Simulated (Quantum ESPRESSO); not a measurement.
# Magnetic state of MoPO5 from several starts, part 3 of 3

Does MoPO5 prefer parallel or opposed moments?

Quantum ESPRESSO 7.5; PBE with U = 2 eV on Mo d (ortho-atomic projectors); plane waves with GBRV 1.5 PBE potentials, no spin-orbit coupling.

So far, absolute magnetization (μB): step 2 (start 1: ferro ++) 2.32; step 3 (start 2: antiferro +−) 2.28; step 5 (the lowest state again, with its states saved) 2.28.

**6. Another way to count moments**

Level of this step: PBE with U = 2 eV on Mo d (ortho-atomic projectors); plane waves with GBRV 1.5 PBE potentials, no spin-orbit coupling, projections on orthogonalised atomic orbitals (Quantum ESPRESSO).

projwfc.x projects the saved states on orthogonalised atomic orbitals of the pseudopotential files.

Output:

```text
[banner, memory and clock lines left out]
Program PROJWFC v.7.5 starts

     [... lines left out ...]
     IMPORTANT: XC functional enforced from input :
     Exchange-correlation= PBE
                           (   1   4   3   4   0   0   0)
     Any further DFT definition will be discarded
     Please, verify this is what you really want

     G-vector sticks info

     Check: negative core charge=   -0.000003

     negative rho (up, down):  2.917E-04 2.917E-04

     Gaussian broadening (read from input): ngauss,degauss=   0    0.010000

     Calling projwave ....

  Problem Sizes
  natomwfc =           74
  nbnd     =           69
  nkstot   =           88
  npwx     =         4712
  nkb      =          202

     Atomic states used for projection
     (read from pseudopotential files):

     state #   1: atom   1 (Mo1), wfc  1 (l=0 m= 1)
     state #   2: atom   1 (Mo1), wfc  2 (l=1 m= 1)
     state #   3: atom   1 (Mo1), wfc  2 (l=1 m= 2)
     state #   4: atom   1 (Mo1), wfc  2 (l=1 m= 3)
     state #   5: atom   1 (Mo1), wfc  3 (l=2 m= 1)
     state #   6: atom   1 (Mo1), wfc  3 (l=2 m= 2)
     state #   7: atom   1 (Mo1), wfc  3 (l=2 m= 3)
     state #   8: atom   1 (Mo1), wfc  3 (l=2 m= 4)
     state #   9: atom   1 (Mo1), wfc  3 (l=2 m= 5)
     state #  10: atom   1 (Mo1), wfc  4 (l=0 m= 1)
     state #  11: atom   1 (Mo1), wfc  5 (l=1 m= 1)
     state #  12: atom   1 (Mo1), wfc  5 (l=1 m= 2)
     state #  13: atom   1 (Mo1), wfc  5 (l=1 m= 3)
     state #  14: atom   2 (Mo2), wfc  1 (l=0 m= 1)
     state #  15: atom   2 (Mo2), wfc  2 (l=1 m= 1)
     state #  16: atom   2 (Mo2), wfc  2 (l=1 m= 2)
     state #  17: atom   2 (Mo2), wfc  2 (l=1 m= 3)
     state #  18: atom   2 (Mo2), wfc  3 (l=2 m= 1)
     state #  19: atom   2 (Mo2), wfc  3 (l=2 m= 2)
     state #  20: atom   2 (Mo2), wfc  3 (l=2 m= 3)
     state #  21: atom   2 (Mo2), wfc  3 (l=2 m= 4)
     state #  22: atom   2 (Mo2), wfc  3 (l=2 m= 5)
     state #  23: atom   2 (Mo2), wfc  4 (l=0 m= 1)
     state #  24: atom   2 (Mo2), wfc  5 (l=1 m= 1)
     state #  25: atom   2 (Mo2), wfc  5 (l=1 m= 2)
     state #  26: atom   2 (Mo2), wfc  5 (l=1 m= 3)
     state #  27: atom   3 (P  ), wfc  1 (l=0 m= 1)
     state #  28: atom   3 (P  ), wfc  2 (l=1 m= 1)
     state #  29: atom   3 (P  ), wfc  2 (l=1 m= 2)
     state #  30: atom   3 (P  ), wfc  2 (l=1 m= 3)
     state #  31: atom   4 (P  ), wfc  1 (l=0 m= 1)
     state #  32: atom   4 (P  ), wfc  2 (l=1 m= 1)
     state #  33: atom   4 (P  ), wfc  2 (l=1 m= 2)
     state #  34: atom   4 (P  ), wfc  2 (l=1 m= 3)
     state #  35: atom   5 (O  ), wfc  1 (l=0 m= 1)
     state #  36: atom   5 (O  ), wfc  2 (l=1 m= 1)
     state #  37: atom   5 (O  ), wfc  2 (l=1 m= 2)
     state #  38: atom   5 (O  ), wfc  2 (l=1 m= 3)
     state #  39: atom   6 (O  ), wfc  1 (l=0 m= 1)
     state #  40: atom   6 (O  ), wfc  2 (l=1 m= 1)
     state #  41: atom   6 (O  ), wfc  2 (l=1 m= 2)
     state #  42: atom   6 (O  ), wfc  2 (l=1 m= 3)
     state #  43: atom   7 (O  ), wfc  1 (l=0 m= 1)
     state #  44: atom   7 (O  ), wfc  2 (l=1 m= 1)
     state #  45: atom   7 (O  ), wfc  2 (l=1 m= 2)
     state #  46: atom   7 (O  ), wfc  2 (l=1 m= 3)
     state #  47: atom   8 (O  ), wfc  1 (l=0 m= 1)
     state #  48: atom   8 (O  ), wfc  2 (l=1 m= 1)
[...]
state #  63: atom  12 (O  ), wfc  1 (l=0 m= 1)
     state #  64: atom  12 (O  ), wfc  2 (l=1 m= 1)
     state #  65: atom  12 (O  ), wfc  2 (l=1 m= 2)
     state #  66: atom  12 (O  ), wfc  2 (l=1 m= 3)
     state #  67: atom  13 (O  ), wfc  1 (l=0 m= 1)
     state #  68: atom  13 (O  ), wfc  2 (l=1 m= 1)
     state #  69: atom  13 (O  ), wfc  2 (l=1 m= 2)
     state #  70: atom  13 (O  ), wfc  2 (l=1 m= 3)
     state #  71: atom  14 (O  ), wfc  1 (l=0 m= 1)
     state #  72: atom  14 (O  ), wfc  2 (l=1 m= 1)
     state #  73: atom  14 (O  ), wfc  2 (l=1 m= 2)
     state #  74: atom  14 (O  ), wfc  2 (l=1 m= 3)

 [... projections of the bands left out ...]

Lowdin Charges:

[...]
spin up      =   1.3957, d =  0.0000, dz2=  0.0000, dxz=  0.0000, dyz=  0.0000, dx2-y2=  0.0000, dxy=  0.0000,
                 spin down    =   1.3957, s =  0.3892,
                 spin down    =   1.3957, p =  1.0065, pz=  0.3327, px=  0.3393, py=  0.3345,
                 spin down    =   1.3957, d =  0.0000, dz2=  0.0000, dxz=  0.0000, dyz=  0.0000, dx2-y2=  0.0000, dxy=  0.0000,
                 polarization =  -0.0000, s = -0.0000, p = -0.0000, d =  0.0000,
     Atom #   4: total charge =   2.7914, s =  0.7785, p =  2.0130, d =  0.0000,
                 spin up      =   1.3957, s =  0.3892,
                 spin up      =   1.3957, p =  1.0065, pz=  0.3327, px=  0.3393, py=  0.3345,
                 spin up      =   1.3957, d =  0.0000, dz2=  0.0000, dxz=  0.0000, dyz=  0.0000, dx2-y2=  0.0000, dxy=  0.0000,
                 spin down    =   1.3957, s =  0.3892,
                 spin down    =   1.3957, p =  1.0065, pz=  0.3327, px=  0.3345, py=  0.3393,
                 spin down    =   1.3957, d =  0.0000, dz2=  0.0000, dxz=  0.0000, dyz=  0.0000, dx2-y2=  0.0000, dxy=  0.0000,
                 polarization =  -0.0000, s = -0.0000, p = -0.0000, d =  0.0000,
     Atom #   5: total charge =   6.6100, s =  1.6181, p =  4.9919, d =  0.0000,
                 spin up      =   3.3166, s =  0.8091,
                 spin up      =   3.3166, p =  2.5075, pz=  0.8431, px=  0.7650, py=  0.8995,
                 spin up      =   3.3166, d =  0.0000, dz2=  0.0000, dxz=  0.0000, dyz=  0.0000, dx2-y2=  0.0000, dxy=  0.0000,
                 spin down    =   3.2934, s =  0.8090,
                 spin down    =   3.2934, p =  2.4844, pz=  0.8477, px=  0.7703, py=  0.8664,
                 spin down    =   3.2934, d =  0.0000, dz2=  0.0000, dxz=  0.0000, dyz=  0.0000, dx2-y2=  0.0000, dxy=  0.0000,
                 polarization =   0.0233, s =  0.0001, p =  0.0232, d =  0.0000,
     Atom #   6: total charge =   6.6100, s =  1.6181, p =  4.9919, d =  0.0000,
                 spin up      =   3.3166, s =  0.8091,
                 spin up      =   3.3166, p =  2.5075, pz=  0.8431, px=  0.8995, py=  0.7650,
                 spin up      =   3.3166, d =  0.0000, dz2=  0.0000, dxz=  0.0000, dyz=  0.0000, dx2-y2=  0.0000, dxy=  0.0000,
                 spin down    =   3.2934, s =  0.8090,
                 spin down    =   3.2934, p =  2.4844, pz=  0.8477, px=  0.8664, py=  0.7703,
                 spin down    =   3.2934, d =  0.0000, dz2=  0.0000, dxz=  0.0000, dyz=  0.0000, dx2-y2=  0.0000, dxy=  0.0000,
                 polarization =   0.0233, s =  0.0001, p =  0.0232, d =  0.0000,
     Atom #   7: total charge =   6.6100, s =  1.6181, p =  4.9919, d =  0.0000,
                 spin up      =   3.3166, s =  0.8091,
                 spin up      =   3.3166, p =  2.5075, pz=  0.8431, px=  0.8995, py=  0.7650,
                 spin up      =   3.3166, d =  0.0000, dz2=  0.0000, dxz=  0.0000, dyz=  0.0000, dx2-y2=  0.0000, dxy=  0.0000,
                 spin down    =   3.2934, s =  0.8090,
                 spin down    =   3.2934, p =  2.4844, pz=  0.8477, px=  0.8664, py=  0.7703,
                 spin down    =   3.2934, d =  0.0000, dz2=  0.0000, dxz=  0.0000, dyz=  0.0000, dx2-y2=  0.0000, dxy=  0.0000,
                 polarization =   0.0233, s =  0.0001, p =  0.0232, d =  0.0000,
     Atom #   8: total charge =   6.6100, s =  1.6181, p =  4.9919, d =  0.0000,
                 spin up      =   3.3166, s =  0.8091,
                 spin up      =   3.3166, p =  2.5075, pz=  0.8431, px=  0.7650, py=  0.8995,
                 spin up      =   3.3166, d =  0.0000, dz2=  0.0000, dxz=  0.0000, dyz=  0.0000, dx2-y2=  0.0000, dxy=  0.0000,
                 spin down    =   3.2934, s =  0.8090,
                 spin down    =   3.2934, p =  2.4844, pz=  0.8477, px=  0.7703, py=  0.8664,
                 spin down    =   3.2934, d =  0.0000, dz2=  0.0000, dxz=  0.0000, dyz=  0.0000, dx2-y2=  0.0000, dxy=  0.0000,
                 polarization =   0.0233, s =  0.0001, p =  0.0232, d =  0.0000,
     Atom #   9: total charge =   6.2101, s =  1.6869, p =  4.5232, d =  0.0000,
                 spin up      =   3.1414, s =  0.8439,
                 spin up      =   3.1414, p =  2.2974, pz=  0.7478, px=  0.7748, py=  0.7748,
                 spin up      =   3.1414, d =  0.0000, dz2=  0.0000, dxz=  0.0000, dyz=  0.0000, dx2-y2=  0.0000, dxy=  0.0000,
                 spin down    =   3.0687, s =  0.8430,
                 spin down    =   3.0687, p =  2.2257, pz=  0.7326, px=  0.7466, py=  0.7466,
                 spin down    =   3.0687, d =  0.0000, dz2=  0.0000, dxz=  0.0000, dyz=  0.0000, dx2-y2=  0.0000, dxy=  0.0000,
                 polarization =   0.0726, s =  0.0009, p =  0.0717, d =  0.0000,
     Atom #  10: total charge =   6.2101, s =  1.6869, p =  4.5232, d =  0.0000,
```

It took 11 s on 4 MPI ranks of Intel Xeon at 2.70GHz, shared host; peak memory 0.47 GiB.

```
atom  moment in the sphere (μB)  Löwdin moment (μB)  Löwdin charge (e)
 Mo1                      0.396               0.900             13.147
 Mo2                     -0.396              -0.900             13.147
  P3                      0.000               0.000              2.791
  P4                      0.000               0.000              2.791
  O5                      0.015               0.023              6.610
  O6                      0.015               0.023              6.610
  O7                      0.015               0.023              6.610
  O8                      0.015               0.023              6.610
  O9                      0.050               0.073              6.210
 O10                     -0.050              -0.073              6.210
 O11                     -0.015              -0.023              6.610
 O12                     -0.015              -0.023              6.610
 O13                     -0.015              -0.023              6.610
 O14                     -0.015              -0.023              6.610
```

**7. Occupations of the corrected shells in the lowest state**

Occupations of the Hubbard shells:

```
block  type  shell  spin  electrons             occupation numbers
    1   Mo1     4d    up      2.437  0.321 0.371 0.371 0.394 0.980
    1   Mo1     4d  down      1.543  0.192 0.313 0.333 0.333 0.373
    2   Mo2     4d    up      1.543  0.192 0.313 0.333 0.333 0.373
    2   Mo2     4d  down      2.437  0.321 0.371 0.371 0.394 0.980
```

**8. Outcome**

| Quantity | Value |
| --- | --- |
| lowest state found | antiferromagnetic (from antiferro +-) |
| largest site moment | 0.396 μB |
| next state with moments | ferromagnetic, 1.62 meV a seeded atom higher |

What this shows: The two lowest states lie so close that the mesh, the smearing, the functional or spin–orbit coupling could swap them. The largest moment reads 0.40 μB in the sphere and 0.90 μB by Löwdin projection; a site moment hangs on how space is shared out. Only these 2 starts were compared; other wavevectors, canted and longer-period orders were not. Energies are free energies at an electronic temperature of 1160 K, which lowers moments and differences where the moments are itinerant.

[Logs and program files are shortened in this print: banners, set-up blocks, solver, clock and traceback lines can be left out without a mark of their own.]

[Logs are printed without paths, hosts, clocks, repeated set-up lines and the standing remarks that a program may print on its own settings, such as how far it seeks lower states.]

[Hosts, paths, dates, database ids (printed as entryN), source tags and the programs' standing remarks are cut or masked in the printed files.]

[Where a cell is said to come from a database of computed structures, the database is the Materials Project.]
